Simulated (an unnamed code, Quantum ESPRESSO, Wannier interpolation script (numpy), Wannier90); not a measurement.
# Berry curvature and Hall response of FeB, part 3 of 4

Wanted: a Wannier model of FeB with spin–orbit coupling, checked against the run, and its Hall response.

Quantum ESPRESSO and Wannier90; PBE, plane waves, spinors with spin–orbit coupling; Wannier interpolation.

So far. Step 2 (The state with spin–orbit coupling): The run ends ferromagnetic, in the typed pattern.

### 9. Berry-phase sums

Level of this step: Wannier interpolation of PBE plane-wave DFT on spinors with spin-orbit coupling, PseudoDojo norm-conserving fully relativistic potentials; rigid bands, intrinsic parts; majority spin along the axis (Wannier interpolation script (numpy)).

The Berry curvature peaks sharply where spin–orbit coupling splits states near the Fermi energy, so the sum is repeated on finer meshes, and a temperature smooths the occupation step.

A script takes Wannier90's subspace and gauge as they are, with no iterations of its own, and reads the exact spin matrices. Pairs of states closer than 0.02 eV are damped in the spin and orbital sums (the key broadening serves the optics alone). Meshes are rounded to multiples of the Wannier mesh, and the results are averaged over the point group, which imposes its zeros and equalities. Vectors are given as (σ_yz, σ_zx, σ_xy). The axis is that of the majority spin, which the programs print as a positive magnetization (up less down electrons); the magnetic moment of electrons points against their spin, so papers that count along it give the other sign.

The input, berry.in:

```
seed = w
model = wannier90
reduce_mesh = true
fermi_energy = 18.45603
temperature = 300
threads = 4
electrons = 22
moments = 0.000 0.000 1.648  0.000 -0.000 1.648  0.000 0.000 -0.042  0.000 -0.000 -0.042
meshes = 15 15 15  30 30 30  45 45 45
outer_window = 4.3 70.07
frozen_window = 4.3 21.46
broadening = 0.05
plane = -0.5 -0.5 -0.0  1 0 0  0 1 0
plane_points = 61
node_window = 0.2
node_mesh = 10
```

The run is started by

```sh
$ python berry.py berry.in
```

The log of the run:

```text
Wannier interpolation of Berry-phase quantities

 bands 106, functions 52, k-points 125 (5 5 5), neighbours 8
 states in the outer window: 92 to 105; frozen: 27 to 29
 subspace: Omega_I = 25.7497 A^2 [...]; least singular value of the projections 2.66e-01; [...]; share on the trial orbitals 0.9866
 total spread 47.2030 A^2
   n      centre (A)                     spread (A^2)
   1    1.4525   -2.6975    2.1906     1.5959
   2    1.4525   -2.6989    2.1906     1.6076
   3    1.4525   -2.7227    2.1906     1.5236
   4    1.4525   -2.7215    2.1906     1.5481
   5    1.4525   -2.7111    2.1906     1.5181
   6    1.4525   -2.7174    2.1906     1.5436
[...]
sums are averaged over 8 operations of the point group (4 with time reversal)
 Fermi level of the model for 22 electrons at 300 K: 18.4725 eV (+16 meV from the typed one)
 model ready after 15 s

 anomalous Hall conductivity at the Fermi level (S/cm)
   mesh            T = 0: yz          zx          xy    |  T: yz          zx          xy       seconds   points summed
   15   15   15          0.0         0.0      -406.0  |         0.0         0.0      -400.6       6.9      3375
   30   30   30          0.0         0.0      -468.1  |         0.0         0.0      -372.3      12.4      6500
   45   45   45          0.0         0.0      -303.6  |         0.0         0.0      -325.1      28.9     15625
 mesh 15 15 15: spin Hall z:xy x:yz y:zx     -87.6     451.6      26.2; orbital    3131.6    2449.7    2623.5; Nernst   0.000   0.000  -0.253
 mesh 30 30 30: spin Hall z:xy x:yz y:zx     -59.8     487.0      97.7; orbital    3154.0    2214.2    3094.8; Nernst   0.000   0.000   0.679
 mesh 45 45 45: spin Hall z:xy x:yz y:zx     -52.9     443.1     113.1; orbital    3163.9    2149.4    2983.4; Nernst   0.000   0.000   0.262
 largest part removed by the averaging on the shifted mesh 15 15 15 (noise of model and mesh): ahc 11, shc 147, ohc 50

 at the Fermi level, T = 300 K: states below 22.000, density of states 2.413 /eV a cell
 anomalous Nernst conductivity yz zx xy (A/(m K)):     0.000     0.000     0.262
 plasma energies xx yy zz (eV):    4.930    4.728    5.770
 spin moment of the model (muB):    0.000    0.000    3.259
 orbital moment about the atoms (muB):   0.0000   0.0000   0.0674
 spin Hall conductivity ((hbar/e) S/cm); rows current, columns field
   x         0.0        0.0        0.0
             0.0        0.0      443.1
             0.0      333.8        0.0
   y         0.0        0.0     -431.0
             0.0        0.0        0.0
           113.1        0.0        0.0
   z         0.0      -52.9        0.0
            21.5        0.0        0.0
             0.0        0.0        0.0
 orbital (atom-centred) Hall conductivity ((hbar/e) S/cm); rows current, columns field
   x         0.0        0.0        0.0
             0.0        0.0     2149.4
             0.0    -2004.7        0.0
   y         0.0        0.0    -2275.0
             0.0        0.0        0.0
          2983.4        0.0        0.0
   z         0.0     3163.9        0.0
         -1533.2        0.0        0.0
             0.0        0.0        0.0
[...]
curvature map on 61 x 61 points: largest |Omega| x y z (A^2)        0.0        0.0        4.1

 touching points of neighbouring bands within 0.2 eV: 33 found (31 s; the search isn't exhaustive)
    k (fractional)              lower band  E-EF (eV)  Chern number
   0.0000  -0.5000   0.3086       21       0.108 line or unresolved
   0.5000   0.0000   0.3086       21       0.108 line or unresolved
  -0.4092  -0.3748   0.1722       23       0.051 line or unresolved
   0.5000   0.0000  -0.3086       21       0.108 line or unresolved
   0.0000   0.5000  -0.3086       21       0.108 line or unresolved
   0.2242  -0.2370   0.0000       23      -0.003 line or unresolved
  -0.2370   0.2242   0.0000       23      -0.003 line or unresolved
   0.2941  -0.4740   0.1545       23       0.123 line or unresolved
  -0.4740   0.2941   0.1545       23       0.123 line or unresolved
   0.4486  -0.3102   0.0000       23       0.179 line or unresolved
  -0.3102   0.4486   0.0000       23       0.179 line or unresolved
  -0.1928   0.1928  -0.5000       21      -0.056 line or unresolved
   0.1928  -0.1928  -0.5000       21      -0.056 line or unresolved
  -0.1036  -0.1036  -0.1583       22      -0.143 line or unresolved
  -0.2321   0.2288   0.0000       23      -0.009 line or unresolved
   0.2288  -0.2321   0.0000       23      -0.009 line or unresolved
  -0.3604   0.2992   0.0000       23       0.128 line or unresolved
   0.2992  -0.3604   0.0000       23       0.128 line or unresolved
  -0.2269   0.2340   0.0000       23      -0.007 line or unresolved
   0.2340  -0.2269   0.0000       23      -0.007 line or unresolved
  -0.3783   0.2620  -0.1766       23      -0.029       -1
   0.2620  -0.3783  -0.1766       23      -0.029       -1
  -0.2570   0.2062   0.0000       23       0.078 line or unresolved
   0.2062  -0.2570   0.0000       23       0.078 line or unresolved
   0.3783  -0.2620  -0.1766       23      -0.029       -1
  -0.2620   0.3783  -0.1766       23      -0.029       -1
  -0.5000  -0.5000  -0.3734       24      -0.150 line or unresolved
  -0.3835  -0.3835  -0.2038       22       0.072 line or unresolved
  -0.2089   0.2089  -0.5000       23      -0.066 line or unresolved
   0.2089  -0.2089  -0.5000       23      -0.066 line or unresolved
   0.1256   0.1256  -0.1848       23       0.195 line or unresolved
   0.2950  -0.4753  -0.1543       23       0.122 line or unresolved
  -0.1512  -0.1512   0.0896       23       0.100 line or unresolved

 done after 112 s
```

Wall time 1.9 min (4 threads of Arm Neoverse V1, shared host); peak memory 1 GiB.

The model follows the run's bands within 1.5 eV of the Fermi energy to 7.9 meV r.m.s. and 63 meV at worst, inside the 50 and 400 meV that were set as limits.

On the meshes from coarse to fine the Hall conductivity along the spin axis at 300 K reads -401, -372 and -325 S/cm. The last step changes it by about 15 %, so the sum is not converged.

On the meshes from coarse to fine the spin Hall component z:xy at 300 K reads -88, -60 and -53 (hbar/e) S/cm. The last step changes it by about 13 %, so the sum is not converged.

T = 300 K, mesh [45, 45, 45]. The anomalous Hall conductivity, xy by shift of the Fermi energy, zero at the neutral filling:

shift of the Fermi energy (eV), anomalous Hall conductivity, xy (S/cm) and a bar from the least value:
```
    -1.50       -908 ###############
    -1.40      -1254 #########
    -1.30      -1734 
    -1.20      -1700 #
    -1.10      -1091 ###########
    -1.00       -562 #####################
    -0.90       -380 ########################
    -0.80       -334 #########################
    -0.65       -487 ######################
    -0.55       -493 ######################
    -0.45       -430 #######################
    -0.35       -238 ###########################
    -0.25       -254 ##########################
    -0.15       -288 ##########################
    -0.05       -320 #########################
     0.00       -325 #########################
     0.05       -359 ########################
     0.15       -513 ######################
     0.25       -545 #####################
     0.35       -215 ###########################
     0.45       -289 ##########################
     0.55       -269 ##########################
     0.65       -339 #########################
     0.80       -150 ############################
     0.90        -49 ##############################
     1.00        -90 #############################
     1.10       -154 ############################
     1.20       -191 ###########################
     1.30       -341 #########################
     1.40       -353 #########################
     1.50       -158 ############################
```

T = 300 K, mesh [45, 45, 45]. Table of spin Hall conductivity, z:xy by shift of the Fermi energy, zero at the neutral filling:

| shift of the Fermi energy (eV) | spin Hall conductivity, z:xy ((hbar/e) S/cm) |
| --- | --- |
| -1.50 | -407 |
| -1.40 | -381 |
| -1.35 | -355 |
| -1.25 | -475 |
| -1.20 | -578 |
| -1.10 | -310 |
| -1.00 | -90.1 |
| -0.95 | -58.1 |
| -0.85 | 22 |
| -0.75 | -3.5 |
| -0.70 | -14.2 |
| -0.60 | 13.4 |
| -0.55 | 30.5 |
| -0.45 | 62.2 |
| -0.35 | 73.6 |
| -0.30 | 48.6 |
| -0.20 | -10.8 |
| -0.10 | -60.6 |
| -0.05 | -66 |
| 0.00 | -52.9 |
| 0.05 | -38.9 |
| 0.10 | -46.1 |
| 0.20 | -53.4 |
| 0.30 | 17.3 |
| 0.35 | 60.4 |
| 0.45 | 165 |
| 0.55 | 160 |
| 0.60 | 149 |
| 0.70 | 141 |
| 0.75 | 146 |
| 0.85 | 110 |
| 0.95 | 176 |
| 1.00 | 190 |
| 1.10 | 165 |
| 1.20 | 167 |
| 1.25 | 200 |
| 1.35 | 257 |
| 1.40 | 276 |
| 1.50 | 237 |

Sign(Ω) log10(1 + |Ω|/Å²), Ω along z of the filled states over k along [1.0, 0.0, 0.0] and k along [0.0, 1.0, 0.0].

Ten even steps from '_' (-0.123) to '@' (0.509), each cell a mean:
```
======@@**====------------------------------======++##++====
====##@@**++==--------::::::--------::--------====++++++====
%%@@%%**==------------::::::::----::::::::----====++++++**##
++**++==--::::::::::::::....::----::::::::::----======++++++
======--::::::::::::::::::::..::----::::::::::------========
----==--::::::::..::::::::::::....::--::::::::::::------==--
----------::::::____..::::::::::....::--::::::::::::--------
--------::::::::..____..::::::::::......--::::::::::::------
--::::::::::::::::..______..::::::::......::--::::::::::----
--::::::::..::::::::::..____....::::::::....::--::::::------
------::::..::::::::::::..______..::::::::::....::----------
----------::....::::::::::..______..::::::::::::..::::------
------::::::--::....::::::::....____..::::::::::..::::::::--
----::::::::::--::......::::::::..______..::::::::::::::::--
------::::::::::::--......::::::::::..____..::::::::--------
--------::::::::::::--::....::::::::::..____::::::----------
--==------::::::::::::--::....::::::::::::..::::::::--==----
========------::::::::::----::..::::::::::::::::::::--======
++++++======----::::::::::----::....::::::::::::::--==++**++
##**++++++====----::::::::----::::::::------------==**%%@@%%
====++++++====--------::--------::::::--------==++**@@##====
====++##++======------------------------------====**@@======
```
Columns: k along [1.0, 0.0, 0.0] from -0.5 to 0.5; rows upwards: k along [0.0, 1.0, 0.0] from -0.5 to 0.5.

Touching points found near the Fermi energy:

```
     k1       k2       k3  lower band of the model  E - EF (eV)  Chern number (0: line or unresolved)
      0     -0.5   0.3086                       21        0.108                                     0
    0.5        0   0.3086                       21        0.108                                     0
-0.4092  -0.3748   0.1722                       23        0.051                                     0
    0.5        0  -0.3086                       21        0.108                                     0
      0      0.5  -0.3086                       21        0.108                                     0
 0.2242   -0.237        0                       23       -0.003                                     0
 -0.237   0.2242        0                       23       -0.003                                     0
 0.2941   -0.474   0.1545                       23        0.123                                     0
 -0.474   0.2941   0.1545                       23        0.123                                     0
 0.4486  -0.3102        0                       23        0.179                                     0
-0.3102   0.4486        0                       23        0.179                                     0
-0.1928   0.1928     -0.5                       21       -0.056                                     0
 0.1928  -0.1928     -0.5                       21       -0.056                                     0
-0.1036  -0.1036  -0.1583                       22       -0.143                                     0
-0.2321   0.2288        0                       23       -0.009                                     0
 0.2288  -0.2321        0                       23       -0.009                                     0
-0.3604   0.2992        0                       23        0.128                                     0
 0.2992  -0.3604        0                       23        0.128                                     0
-0.2269    0.234        0                       23       -0.007                                     0
  0.234  -0.2269        0                       23       -0.007                                     0
-0.3783    0.262  -0.1766                       23       -0.029                                    -1
  0.262  -0.3783  -0.1766                       23       -0.029                                    -1
 -0.257   0.2062        0                       23        0.078                                     0
 0.2062   -0.257        0                       23        0.078                                     0
 0.3783   -0.262  -0.1766                       23       -0.029                                    -1
 -0.262   0.3783  -0.1766                       23       -0.029                                    -1
   -0.5     -0.5  -0.3734                       24        -0.15                                     0
-0.3835  -0.3835  -0.2038                       22        0.072                                     0
-0.2089   0.2089     -0.5                       23       -0.066                                     0
 0.2089  -0.2089     -0.5                       23       -0.066                                     0
 0.1256   0.1256  -0.1848                       23        0.195                                     0
  0.295  -0.4753  -0.1543                       23        0.122                                     0
-0.1512  -0.1512   0.0896                       23          0.1                                     0
```

Lorentzian half width 0.05 eV; sound only where both levels lie in the frozen window. Table of interband conductivity by photon energy:

```csv
photon energy (eV),Re xx (S/cm),Re yy (S/cm),Re zz (S/cm),Re xy (S/cm),Im xy (S/cm)
0.0000,2098,2018,3537,-263,0
0.2500,2654,2165,1819,-157,-98
0.5000,3419,2896,1338,-111,-85
0.7500,3368,2856,1966,-83,-59
1.0000,3346,4048,2213,-31,-64
1.2500,3391,4301,2101,-86,-26
1.5000,5510,5306,2806,-33,-87
1.7500,6017,5706,3045,-28,2
2.0000,5815,4866,3433,-102,5
2.2500,5532,4328,4599,-106,-29
2.5000,5939,4526,4152,-133,-63
2.7500,6895,4606,4157,-80,-102
3.0000,6580,4419,4203,-67,-136
3.2500,6089,4228,4168,-8,-106
3.5000,6048,4574,4844,-54,-84
3.7500,5530,4845,5377,-3,-111
4.0000,4541,5872,5859,-13,-75
4.2500,4171,6670,5454,-12,-98
4.5000,4074,7032,5580,5,-87
4.7500,4684,7335,5499,3,-74
5.0000,5882,7329,5688,-4,-78
5.2500,6854,7108,5512,9,-102
5.5000,7019,6891,4816,33,-75
5.7500,6516,6740,4546,-1,-55
6.0000,6374,6294,4643,33,-95
```

(Part 3 of 4 ends here.)

[Logs and program files are shortened in this print: banners, set-up blocks, solver, clock and traceback lines can be left out without a mark of their own.]

[Logs are printed without paths, hosts, clocks, repeated set-up lines and the standing remarks that a program may print on its own settings, such as how far it seeks lower states.]

[Hosts, paths, dates, database ids (printed as entryN), source tags and the programs' standing remarks are cut or masked in the printed files.]

[Where a cell is said to come from a database of computed structures, the database is the Materials Project.]

[Lattice constants of own cells that a recipe calls measured were typed without a cited source.]

[This study's Quantum ESPRESSO runs used version 7.5.]
